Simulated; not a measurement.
**Sr_i (6-fold void) (−1) in a 56-atom cell of SrAl2S4 (Cccm)**

One charge state (−1) of a self-interstitial in SrAl2S4 (Cccm), run in a cell of 56 host atoms with 1 Sr put in.

Main program and level: unnamed code; plane-wave PAW DFT, PBEsol; relaxation and single points of a defect supercell at fixed charge in a uniform background.

## (1) The starting structure

The cell holds 57 atoms: 9 Sr, 16 Al and 32 S. Its edges and angles: a = 14.695 Å, b = 11.978 Å, c = 11.937 Å, α = 75.8°, β = 52.2°, γ = 52.0°. It derives from SrAl2S4 (space group Cccm). Nearest the centre at fractional (0.356, 0.370, 0.130): Sr57 at 0.00 Å, S49 at 2.93 Å, S33 at 2.94 Å, Sr5 at 2.97 Å, Sr8 at 2.97 Å, S37 at 3.02 Å, S54 at 3.07 Å, S51 at 3.18 Å. The cell carries charge −1.

The host's dielectric constants go in as inputs: (5.15, 4.65, 4.64) for the electrons alone, (9.32, 8.46, 7.92) with the ions, from a response run on this crystal (DFPT, PBEsol) at that run's own cell.

The cell's shortest repeat is 11.8 Å.

The total moment is held at 1 μB.

## (2) Relaxation, PBEsol

Each atom starts 0.05 Å or so off its site in a random direction. Forces are taken at one point at (¼, ¼, ¼). The cell holds 1 electron more than the neutral one, with a uniform background that keeps it neutral on the whole. The electron count is odd, so at least one spin is unpaired; this run locks the moment at 1 μB.

Contents of qm1_M1.relax/input.yaml:

```yaml
crystal:
  lattice:
    - [0.0, 10.36681709, 10.41477452]
    - [5.91708563, 0.0, 10.41477452]
    - [5.91708563, 10.36681709, 0.0]
  atoms:
    - { symbol: Sr, position: [0.375, 0.875, 0.125] }
    - { symbol: Sr, position: [0.375, 0.875, 0.625] }
    - { symbol: Sr, position: [0.875, 0.375, 0.125] }
    - { symbol: Sr, position: [0.875, 0.375, 0.625] }
    - { symbol: Sr, position: [0.125, 0.625, 0.375] }
    - { symbol: Sr, position: [0.125, 0.625, 0.875] }
    - { symbol: Sr, position: [0.625, 0.125, 0.375] }
    - { symbol: Sr, position: [0.625, 0.125, 0.875] }
    - { symbol: Al, position: [0.11860939, 0.88139061, 0.11981368] }
    - { symbol: Al, position: [0.11860939, 0.88139061, 0.61981368] }
    - { symbol: Al, position: [0.61860939, 0.38139061, 0.11981368] }
    - { symbol: Al, position: [0.61860939, 0.38139061, 0.61981368] }
    - { symbol: Al, position: [0.38139061, 0.61860939, 0.38018632] }
    - { symbol: Al, position: [0.38139061, 0.61860939, 0.88018632] }
    - { symbol: Al, position: [0.88139061, 0.11860939, 0.38018632] }
    - { symbol: Al, position: [0.88139061, 0.11860939, 0.88018632] }
    - { symbol: Al, position: [0.36981368, 0.13018632, 0.36860939] }
    - { symbol: Al, position: [0.36981368, 0.13018632, 0.86860939] }
    - { symbol: Al, position: [0.86981368, 0.63018632, 0.36860939] }
    - { symbol: Al, position: [0.86981368, 0.63018632, 0.86860939] }
    - { symbol: Al, position: [0.13018632, 0.36981368, 0.13139061] }
    - { symbol: Al, position: [0.13018632, 0.36981368, 0.63139061] }
    - { symbol: Al, position: [0.63018632, 0.86981368, 0.13139061] }
    - { symbol: Al, position: [0.63018632, 0.86981368, 0.63139061] }
    - { symbol: S, position: [0.32363615, 0.67636385, 0.09106717] }
    - { symbol: S, position: [0.32363615, 0.67636385, 0.59106717] }
    - { symbol: S, position: [0.82363615, 0.17636385, 0.09106717] }
    - { symbol: S, position: [0.82363615, 0.17636385, 0.59106717] }
    - { symbol: S, position: [0.17636385, 0.82363615, 0.40893283] }
    - { symbol: S, position: [0.17636385, 0.82363615, 0.90893283] }
    - { symbol: S, position: [0.67636385, 0.32363615, 0.40893283] }
    - { symbol: S, position: [0.67636385, 0.32363615, 0.90893283] }
    - { symbol: S, position: [0.34106717, 0.15893283, 0.07363615] }
    - { symbol: S, position: [0.34106717, 0.15893283, 0.57363615] }
    - { symbol: S, position: [0.84106717, 0.65893283, 0.07363615] }
    - { symbol: S, position: [0.84106717, 0.65893283, 0.57363615] }
    - { symbol: S, position: [0.15893283, 0.34106717, 0.42636385] }
    - { symbol: S, position: [0.15893283, 0.34106717, 0.92636385] }
    - { symbol: S, position: [0.65893283, 0.84106717, 0.42636385] }
    - { symbol: S, position: [0.65893283, 0.84106717, 0.92636385] }
    - { symbol: S, position: [0.41743096, 0.91743096, 0.33256904] }
    - { symbol: S, position: [0.41743096, 0.91743096, 0.83256904] }
    - { symbol: S, position: [0.91743096, 0.41743096, 0.33256904] }
    - { symbol: S, position: [0.91743096, 0.41743096, 0.83256904] }
    - { symbol: S, position: [0.08256904, 0.08256904, 0.16743096] }
    - { symbol: S, position: [0.08256904, 0.08256904, 0.66743096] }
    - { symbol: S, position: [0.58256904, 0.58256904, 0.16743096] }
    - { symbol: S, position: [0.58256904, 0.58256904, 0.66743096] }
    - { symbol: S, position: [0.08256904, 0.58256904, 0.16743096] }
    - { symbol: S, position: [0.08256904, 0.58256904, 0.66743096] }
    - { symbol: S, position: [0.58256904, 0.08256904, 0.16743096] }
    - { symbol: S, position: [0.58256904, 0.08256904, 0.66743096] }
    - { symbol: S, position: [0.41743096, 0.41743096, 0.33256904] }
    - { symbol: S, position: [0.41743096, 0.41743096, 0.83256904] }
    - { symbol: S, position: [0.91743096, 0.91743096, 0.33256904] }
    - { symbol: S, position: [0.91743096, 0.91743096, 0.83256904] }
    - { symbol: Sr, position: [0.356364, 0.370336, 0.129664] }
  host:
    repeats: [1, 1, 1]
    atoms:
      - { symbol: Sr, position: [0.375, 0.875, 0.125] }
      - { symbol: Sr, position: [0.375, 0.875, 0.625] }
      # ... 54 more atoms of the perfect host
total_charge: -1
basis:
  ecutwfc: 420
  xc_grid: 2
hamiltonian:
  xc: pbesol
kpoints:
  mp_grid: { grid: [1, 1, 1], shift: [0.25, 0.25, 0.25] }
magnetization:
  spin_polarized: true
  initial_magnetization: 1
  spin_locking: { lock_magnetization: hard }
scf:
  occupations: { method: fixed }
  max_iter: 100
output:
  forces: true
  charged_corrections:
    epsilon: [5.15, 4.65, 4.64]
    static_epsilon: [9.32, 8.46, 7.92]
    defect_position: [0.356364, 0.370336, 0.129664]
relax:
  f_tol: 0.02
  max_steps: 80
  random_displacement: { amplitude: 0.05, seed: 2709 }
checkpoint:
  write: "../qm1_M1.relax.run"
  compress: false
  write_wavefunctions: true
  write_every: 100000
```

Launch:

```sh
dft run input.yaml --threads 4 --pin off --max-ram 7536MiB --backend cpu --events-out ev --progress --plain --runs-dir out
```

Numbers of over 12 decimals in the logs are rounded to 6 here.

What it wrote:

```text
[... repeated set-up lines and file paths are left out, and long positions are rounded to six places ...]
Engine: dft, x86_64-unknown-linux-gnu
Pseudopotentials: kind: paw
Pseudopotential: Sr, paw, valence charge 10, recommended cutoff 420 eV (normal), Sr.paw
Pseudopotential: Al, paw, valence charge 3, recommended cutoff 420 eV (normal), Al.paw
Pseudopotential: S, paw, valence charge 6, recommended cutoff 420 eV (normal), S.paw
Functional definition: PBEsol
  exchange = pbesol_x
  correlation = pbesol_c
Crystal: 57 atoms, lattice volume = 1277.713 Å³
Basis set: ecut = 420 eV, 24919 PW (Γ), exchange–correlation on 200×162×160 points (8 copies of the dense FFT grid, shifted against one another)
Bands: 223, of which v1, the nominal top of the filled ones, is band 166 counted from 1 (165 counted from 0)
Symmetry: 1 space group operations
k-points: 1
Non-local potential: Sr, projectors of the file, l = 0: 3, l = 1: 2, l = 2: 2
Non-local potential: Al, projectors of the file, l = 0: 2, l = 1: 2, l = 2: 1
Non-local potential: S, projectors of the file, l = 0: 2, l = 1: 2, l = 2: 2
PAW form: soft (Blöchl's): semilocal exchange-correlation on the pseudo side does not see the compensation charge
PAW frozen core: Sr, regenerated for the run's functional, and the local potential with it (the file was generated under x = pbe(κ = 0.804, μ = 0.219515), c = pbe(β = 0.066725))
PAW frozen core: Al, regenerated for the run's functional, and the local potential with it (the file was generated under x = pbe(κ = 0.804, μ = 0.219515), c = pbe(β = 0.066725))
PAW frozen core: S, regenerated for the run's functional, and the local potential with it (the file was generated under x = pbe(κ = 0.804, μ = 0.219515), c = pbe(β = 0.066725))
PAW one-centre angular grid: Sr, 110 points (default); XC on 64 Gauss nodes
PAW one-centre angular grid: Al, 110 points (default); XC on 64 Gauss nodes
PAW one-centre angular grid: S, 110 points (default); XC on 64 Gauss nodes
Initial density: superposition of atomic densities (chi_scale 0.1, normalization cell, long waves kept (reshape's long-wave potential 0.23 eV rms))
Starting moments: Σ|m| = 1 μB on 57 of 57 sites
Initial wavefunctions: pseudopotential atomic-orbital guess
Functional: x = pbesol(κ = 0.804, μ = 0.123457), c = pbesol(β = 0.046)
SCF iter   1: F=—  HF=-68229.919328 eV  |F-HF|=—  |Δ(HF+E_count)|=         —  Δρ=2.17e-2 (↑2.17e-2 ↓2.03e-2)  dr2=7.75e1  dr2_m=6.45e-2  M=1.000 μB ∫|m|=1.010 μB  β_m=0.30  ethr=3.10e-3  ⟨swp⟩=9.0  Hψ=1976  notcnv=0  defer=108
preconditioner: auto → Resta (q_TF=auto, 2.178 Å⁻¹)  ε∞=4.1  [insulator: Δε(μ)=0.116 eV  Ē_g=9.502 eV  n_scr=196 (ndim 8)  ℏωp=16.7 eV  f_vac=0.000  ε∞_Penn≈4.1]
spin=Collinear: Resta preconditioning applied to the charge; magnetization (m = ρ↑ − ρ↓) channel mixes plain (no charge-response kernel on spin).
SCF iter   2: F=—  HF=-68217.414733 eV  |F-HF|=—  |Δ(HF+E_count)|=    1.25e1  Δρ=1.41e-2 (↑1.41e-2 ↓1.39e-2)  dr2=2.65e1  dr2_m=1.22e-2  M=1.000 μB ∫|m|=1.009 μB  β_m=0.52  ethr=3.10e-3  ⟨swp⟩=5.5  Hψ=847  notcnv=0  defer=111
SCF iter   3: F=—  HF=-68210.823414 eV  |F-HF|=—  |Δ(HF+E_count)|=    6.59e0  Δρ=5.34e-3 (↑5.34e-3 ↓5.21e-3)  dr2=4.61e0  dr2_m=1.36e-2  M=1.000 μB ∫|m|=1.039 μB  β_m=0.73  ethr=3.10e-3  ⟨swp⟩=5.0  Hψ=818  notcnv=0  defer=105
SCF iter   4: F=—  HF=-68210.786640 eV  |F-HF|=—  |Δ(HF+E_count)|=   3.68e-2  Δρ=3.98e-3 (↑3.79e-3 ↓3.98e-3)  dr2=4.42e0  dr2_m=5.62e-3  M=1.000 μB ∫|m|=1.046 μB  β_m=0.63  ethr=1.39e-3  ⟨swp⟩=5.0  Hψ=745  notcnv=0  defer=104
SCF iter   5: F=—  HF=-68210.383881 eV  |F-HF|=—  |Δ(HF+E_count)|=   4.03e-1  Δρ=2.56e-3 (↑2.26e-3 ↓2.56e-3)  dr2=1.60e0  dr2_m=2.28e-3  M=1.000 μB ∫|m|=1.061 μB  β_m=0.76  ethr=1.33e-3  ⟨swp⟩=3.0  Hψ=484  notcnv=0  defer=108
SCF iter   6: F=—  HF=-68210.210412 eV  |F-HF|=—  |Δ(HF+E_count)|=   1.73e-1  Δρ=8.92e-4 (↑8.06e-4 ↓8.92e-4)  dr2=2.00e-1  dr2_m=7.12e-4  M=1.000 μB ∫|m|=1.093 μB  β_m=0.82  ethr=4.84e-4  ⟨swp⟩=4.0  Hψ=366  notcnv=0  defer=111
SCF iter   7: F=—  HF=-68210.193931 eV  |F-HF|=—  |Δ(HF+E_count)|=   1.65e-2  Δρ=3.91e-4 (↑3.91e-4 ↓3.51e-4)  dr2=2.95e-2  dr2_m=2.84e-4  M=1.000 μB ∫|m|=1.106 μB  β_m=0.91  ethr=6.03e-5  ⟨swp⟩=3.0  Hψ=486  notcnv=0  defer=111
SCF iter   8: F=—  HF=-68210.194210 eV  |F-HF|=—  |Δ(HF+E_count)|=   2.79e-4  Δρ=1.34e-4 (↑1.34e-4 ↓1.32e-4)  dr2=3.08e-3  dr2_m=3.28e-5  M=1.000 μB ∫|m|=1.111 μB  β_m=0.96  ethr=8.92e-6  ⟨swp⟩=4.0  Hψ=563  notcnv=0  defer=111
SCF iter   9: F=—  HF=-68210.195687 eV  |F-HF|=—  |Δ(HF+E_count)|=   1.48e-3  Δρ=3.69e-5 (↑3.69e-5 ↓3.64e-5)  dr2=2.34e-4  dr2_m=2.43e-6  M=1.000 μB ∫|m|=1.113 μB  β_m=0.95  ethr=9.30e-7  ⟨swp⟩=3.0  Hψ=772  notcnv=0  defer=111
SCF iter  10: F=—  HF=-68210.195733 eV  |F-HF|=—  |Δ(HF+E_count)|=   4.60e-5  Δρ=1.35e-5 (↑1.35e-5 ↓1.21e-5)  dr2=2.11e-5  dr2_m=4.29e-7  M=1.000 μB ∫|m|=1.113 μB  β_m=0.97  ethr=7.08e-8  ⟨swp⟩=3.5  Hψ=665  notcnv=0  defer=111
SCF iter  11: F=—  HF=-68210.195744 eV  |F-HF|=—  |Δ(HF+E_count)|=   1.17e-5  Δρ=5.62e-6 (↑5.62e-6 ↓4.70e-6)  dr2=4.17e-6  dr2_m=5.75e-8  M=1.000 μB ∫|m|=1.113 μB  β_m=0.93  ethr=3.02e-9  ⟨swp⟩=7.0  Hψ=1438  notcnv=0
SCF iter  12: F=-68210.195745 eV  HF=-68210.195745 eV  |F-HF|=4.25e-8  |Δ(HF+E_count)|=   9.87e-7  Δρ=1.92e-6 (↑1.92e-6 ↓1.60e-6)  dr2=3.43e-7  dr2_m=8.56e-9  M=1.000 μB ∫|m|=1.113 μB  ethr=1.26e-9  ⟨swp⟩=5.0  Hψ=1102  notcnv=0
SCF 1 converged in 12 iterations: F = -68210.195745 eV  dr2 = 3.43e-7
  greatest PAW one-centre occupation: 0.986 electrons in one spin orbital (limit 2), on the Sr atom at site 56 (counted from 0), in its partial waves of l = 0
relax step   1: F+E_penalty+E_count = -68210.19574524 eV  Δ(F+E_penalty+E_count) = +0.000e0 eV  max|allowed force component| = 2.865e0 eV/Å  Δτ_max = 0.0000 Å  (12 SCF iters, dr2 threshold 1.00e-5 eV, accepted)
[... the SCF cycles and remarks between the steps are left out from here to the last step ...]
relax step   2: F+E_penalty+E_count = -68211.44723962 eV  Δ(F+E_penalty+E_count) = -1.251e0 eV  max|allowed force component| = 1.329e0 eV/Å  Δτ_max = 0.1999 Å  (7 SCF iters, dr2 threshold 1.00e-4 eV, accepted)
relax step   3: F+E_penalty+E_count = -68211.92048963 eV  Δ(F+E_penalty+E_count) = -4.733e-1 eV  max|allowed force component| = 1.008e0 eV/Å  Δτ_max = 0.1460 Å  (6 SCF iters, dr2 threshold 1.00e-4 eV, accepted)
relax step   4: F+E_penalty+E_count = -68212.31982305 eV  Δ(F+E_penalty+E_count) = -3.993e-1 eV  max|allowed force component| = 3.805e-1 eV/Å  Δτ_max = 0.1651 Å  (5 SCF iters, dr2 threshold 1.00e-4 eV, accepted)
[...]
SCF iter   2: F=—  HF=-68212.404699 eV  |F-HF|=—  |Δ(HF+E_count)|=   4.37e-3  Δρ=3.68e-4 (↑3.64e-4 ↓3.68e-4)  dr2=9.53e-3  dr2_m=4.76e-6  M=1.000 μB ∫|m|=1.119 μB  β_m=0.51  ethr=9.01e-6  ⟨swp⟩=2.0  Hψ=772  notcnv=0  defer=111
SCF iter   3: F=—  HF=-68212.402679 eV  |F-HF|=—  |Δ(HF+E_count)|=   2.02e-3  Δρ=1.12e-4 (↑1.11e-4 ↓1.12e-4)  dr2=6.38e-4  dr2_m=5.47e-7  M=1.000 μB ∫|m|=1.119 μB  β_m=0.65  ethr=2.88e-6  ⟨swp⟩=2.0  Hψ=666  notcnv=0  defer=111
SCF iter   4: F=—  HF=-68212.402597 eV  |F-HF|=—  |Δ(HF+E_count)|=   8.27e-5  Δρ=2.30e-5 (↑2.30e-5 ↓2.29e-5)  dr2=3.72e-5  dr2_m=6.25e-8  M=1.000 μB ∫|m|=1.119 μB  β_m=0.72  ethr=1.93e-7  ⟨swp⟩=3.0  Hψ=664  notcnv=0  defer=110
SCF iter   5: F=—  HF=-68212.403726 eV  |F-HF|=—  |Δ(HF+E_count)|=   1.13e-3  Δρ=6.62e-6 (↑6.51e-6 ↓6.62e-6)  dr2=4.19e-6  dr2_m=1.18e-8  M=1.000 μB ∫|m|=1.119 μB  β_m=0.78  ethr=1.12e-8  ⟨swp⟩=2.0  Hψ=654  notcnv=0  defer=97
SCF iter   6: F=—  HF=-68212.403728 eV  |F-HF|=—  |Δ(HF+E_count)|=   2.20e-6  Δρ=2.65e-6 (↑2.60e-6 ↓2.65e-6)  dr2=7.54e-7  dr2_m=4.94e-9  M=1.000 μB ∫|m|=1.118 μB  β_m=0.89  ethr=1.27e-9  ⟨swp⟩=2.5  Hψ=655  notcnv=0  defer=97
iter 7 did not close the SCF: its close was put off for a magnetic moment that had not settled (scf_convergence_deferred on its scf_iter line)
SCF iter   7: F=-68212.403729 eV  HF=-68212.403729 eV  |F-HF|=1.08e-7  |Δ(HF+E_count)|=   9.03e-7  Δρ=8.82e-7 (↑8.47e-7 ↓8.82e-7)  dr2=8.99e-8  dr2_m=1.84e-9  M=1.000 μB ∫|m|=1.118 μB  β_m=0.94  ethr=3.02e-11  ⟨swp⟩=3.5  Hψ=1763  notcnv=0
iter 8 did not close the SCF: its close was put off for a magnetic moment that had not settled (scf_convergence_deferred on its scf_iter line)
SCF iter   8: F=-68212.403729 eV  HF=-68212.403729 eV  |F-HF|=1.86e-8  |Δ(HF+E_count)|=   1.46e-7  Δρ=4.22e-7 (↑4.16e-7 ↓4.22e-7)  dr2=1.80e-8  dr2_m=8.36e-10  M=1.000 μB ∫|m|=1.118 μB  β_m=0.97  ethr=2.72e-11  ⟨swp⟩=3.0  Hψ=1427  notcnv=0
iter 9 did not close the SCF: its close was put off for a magnetic moment that had not settled (scf_convergence_deferred on its scf_iter line)
SCF iter   9: F=-68212.403729 eV  HF=-68212.403729 eV  |F-HF|=2.49e-9  |Δ(HF+E_count)|=   3.47e-8  Δρ=2.16e-7 (↑2.16e-7 ↓1.92e-7)  dr2=1.97e-9  dr2_m=3.37e-10  M=1.000 μB ∫|m|=1.118 μB  β_m=0.99  ethr=5.45e-12  ⟨swp⟩=1.0  Hψ=1118  notcnv=0
SCF iter  10: F=-68212.403729 eV  HF=-68212.403729 eV  |F-HF|=6.98e-10  |Δ(HF+E_count)|=   6.01e-9  Δρ=1.24e-7 (↑1.20e-7 ↓1.24e-7)  dr2=3.40e-10  dr2_m=1.50e-10  M=1.000 μB ∫|m|=1.118 μB  ethr=1.00e-12  ⟨swp⟩=1.0  Hψ=1123  notcnv=0
SCF 7 converged in 10 iterations: F = -68212.403729 eV  dr2 = 3.40e-10
relax step   7: F+E_penalty+E_count = -68212.40372912 eV  Δ(F+E_penalty+E_count) = -7.595e-3 eV  max|allowed force component| = 1.440e-2 eV/Å  Δτ_max = 0.0234 Å  (10 SCF iters, accepted)
NSCF: frozen V_eff on 1 k-points
the band table was solved once a step of the walk had ended and its energy, with any forces and stress, was formed, with the checks that follow a solve (2457 applications of the Hamiltonian). They found nothing against the state; [...]
SCF converged after 10 iterations
Stability checked in part: among states of this total moment the steps that led to this state did not find it unstable. No probe was made; neither looks for a lower state of another moment (fixed_total_moment; see scf.lower_state_search)
Magnetization: 1.0000 μB (166.0000 up, 165.0000 down)
Absolute magnetization: 1.1185 μB (∫|ρ↑−ρ↓|, with the PAW one-centre terms)
Spin contamination: 0.0024 ħ² per cell (⟨S²⟩ above its minimum at these occupations)
Per-site moments (μB) at R_I (Å): [(0.031719, 1.254998), (0.00384932, 1.268128), (0.00532605, 1.263037), [... 54 left out ...]
Free energy (F): -68212.403729 eV
Harris-Foulkes:  -68212.403729 eV  (|F-HF|=6.98e-10)
Internal energy: -68212.403729 eV  (E = F + TS)
E sigma→0 (E₀):  -68212.403729 eV
Fermi energy:    8.541333 (↑ 8.541333, ↓ 8.324254) eV
--- Per-component energies (eV) ---
  E_band       = -987.914855
  E_kinetic    = 6049.287770
  E_local      = -10695.937273  (includes V_loc(G=0)·N_el)
  E_nonlocal   = 2906.860302
  E_hartree    = 3052.895834
  E_xc         = -5284.677309
  E_vxc        = -4759.963437  (∫ρ·V_xc dr)
  E_paw        = -49772.507515  (= ΣΔE_a)
  E_vpaw       = -593.953945  (= ΣTr[D̂ρ^β])
  E_aug_tail   = -0.000001  (compensation charges beyond the density's cutoff)
  E_ewald      = -14471.823266
  E_core_change = 3.497729  (= ΣΔE_core)
  E_smearing   = -0.000000  (= −TS)
  E_closure    = 0.000000  (closes the sum)
  E_deformation_potential = -12.709573  (in the stress; not in F)
  Σ components = -68212.403729   (vs F -68212.403729, Δ=0.00e0)
--- Forces (eV/Å), atoms counted from 1 ---
  atom   1  Sr     0.00392782    -0.00393668     0.00095016
  atom   2  Sr     0.00006275     0.00113354    -0.00054584
  [... 2 atoms left out ...]
  atom   5  Sr     0.01288851     0.00118061     0.00394793
  [... 2 atoms left out ...]
  atom   8  Sr    -0.01439932    -0.00341215    -0.00105115
  [... 12 atoms left out ...]
  atom  21  Al     0.00236533    -0.00167062    -0.00323982
  [... 11 atoms left out ...]
  atom  33  S      0.00272327    -0.00299648    -0.00397608
  [... 3 atoms left out ...]
  atom  37  S     -0.00492353     0.00357470    -0.00489212
  [... 11 atoms left out ...]
  atom  49  S     -0.00270604    -0.00606157    -0.00299290
  [... 1 atom left out ...]
  atom  51  S      0.00438851     0.00417841    -0.00385558
  [... 1 atom left out ...]
  atom  53  S     -0.00404389     0.00076649     0.00446304
  atom  54  S      0.00190241    -0.00125653     0.00215908
  [... 2 atoms left out ...]
  atom  57  Sr     0.00034212    -0.00295231    -0.00252075
  max |Σ_I F_I| component: 3.94e-6 eV/Å
--- Charged-cell corrections in eV (Makov–Payne, q = -1.000 e, ε = [9.320, 8.460, 7.920]) ---
  F (periodic)     = -68212.403729  (uncorrected; the corrections below are reported, never added to it)
  E_corr1          = +0.223219  (monopole, q²α_M/2ε̄L, of the cell on which ε is isotropic)
  F Makov-Payne    = -68212.180510  (F + E_corr1; no measured alignment; for a localised charge, not one spread in a band: unchecked)
  no potential alignment in this run, which stands beside a crystal: run the host's input off dft write-host-input, and read the two finished runs by dft place-levels (neither reads a slab, a wire or a sheet, whose cell leaves a vacuum)
--- Band table (eV) ---
  k-point 0 ↑: bands = ["-28.7909", "-28.7880", "-28.6611", "-28.6571", [... 215 left out ...] "10.9705", "11.0114", "11.0297", "11.0608"]
  k-point 0 ↓: bands = ["-28.7887", "-28.7848", "-28.6476", "-28.6375", [... 215 left out ...] "10.9997", "11.0376", "11.0649", "11.0871"]
--- Relaxed structure (7 steps of the walk, 6 accepted, 0 SCFs on fresh bases) ---
  F+E_penalty+E_count = -68212.40372912 eV   max|allowed force component| = 1.440e-2 eV/Å
  atoms:
    - { symbol: Sr, position: [0.370260, 0.879610, 0.123478] }
    - { symbol: Sr, position: [0.376559, 0.872629, 0.623250] }
    [... 2 atoms left out ...]
    - { symbol: Sr, position: [0.071376, 0.676042, 0.427829] }
    [... 2 atoms left out ...]
    - { symbol: Sr, position: [0.679038, 0.072692, 0.822791] }
    [... 12 atoms left out ...]
    - { symbol: Al, position: [0.126127, 0.368737, 0.131888] }
    [... 11 atoms left out ...]
    - { symbol: S, position: [0.344739, 0.164174, 0.067736] }
    [... 3 atoms left out ...]
    - { symbol: S, position: [0.162064, 0.348268, 0.425230] }
    [... 11 atoms left out ...]
    - { symbol: S, position: [0.081306, 0.579408, 0.173988] }
    [... 1 atom left out ...]
    - { symbol: S, position: [0.579562, 0.082760, 0.164912] }
    [... 1 atom left out ...]
    - { symbol: S, position: [0.416574, 0.421786, 0.327411] }
    - { symbol: S, position: [0.423486, 0.416653, 0.833827] }
    [... 2 atoms left out ...]
    - { symbol: Sr, position: [0.375224, 0.376017, 0.123763] }
```

Wall time 2 min (4 threads of Intel Xeon 6975P-C (Granite Rapids), shared host); peak memory 3.2 GiB; 7.6 min of CPU time.

Step by step:

| step | energy less that of the first step (eV) | largest force component (eV/Å) |
| --- | --- | --- |
| 1 | 0.0000 | 2.8651 |
| 2 | -1.2515 | 1.3293 |
| 3 | -1.7247 | 1.0076 |
| 4 | -2.1241 | 0.3805 |
| 5 | -2.2004 | 0.0566 |
| 6 | -2.1957 | 0.0824 |
| 7 | -2.2080 | 0.0144 |

Relaxation step 6 was tried and not accepted.

The atoms that moved most (Å, from the sites as typed, ahead of the random displacement, the mean shift of all atoms taken out):

| atom | dx | dy | dz | length |
| --- | --- | --- | --- | --- |
| Sr8 | -0.620 | 0.018 | 0.012 | 0.621 |
| Sr5 | 0.613 | -0.009 | -0.033 | 0.614 |
| Sr57 | -0.003 | 0.134 | 0.249 | 0.283 |
| S36 | 0.076 | -0.012 | -0.127 | 0.148 |
| S28 | -0.086 | 0.000 | 0.110 | 0.139 |
| S56 | -0.041 | 0.115 | -0.001 | 0.122 |
| S40 | -0.059 | 0.006 | -0.106 | 0.121 |
| S37 | 0.034 | 0.020 | 0.101 | 0.109 |

The largest force component ends at 0.0144 eV/Å, within the tolerance of 0.02 eV/Å. The energy fell by 2.21 eV, counted from the randomly displaced start.

Neighbours of Sr57 at the end:

| atom | distance (Å) |
| --- | --- |
| S54 | 3.051 |
| S53 | 3.074 |
| S49 | 3.086 |
| S51 | 3.092 |
| S25 | 3.104 |
| S33 | 3.112 |
| S37 | 3.124 |
| S32 | 3.125 |

(Continued in part 2 of 2.)

[Logs are printed without paths, hosts, clocks, repeated set-up lines and the standing remarks that a program may print on its own settings, such as how far it seeks lower states.]

[Hosts, paths, dates, database ids (printed as entryN), source tags and the programs' standing remarks are cut or masked in the printed files.]

[A defect's name tells the site on which it was built; relaxed atoms can leave that site.]

[For some hosts the program warned that the k-mesh of the response run may be too coarse for force constants and the static dielectric constant; such warnings are not shown here.]
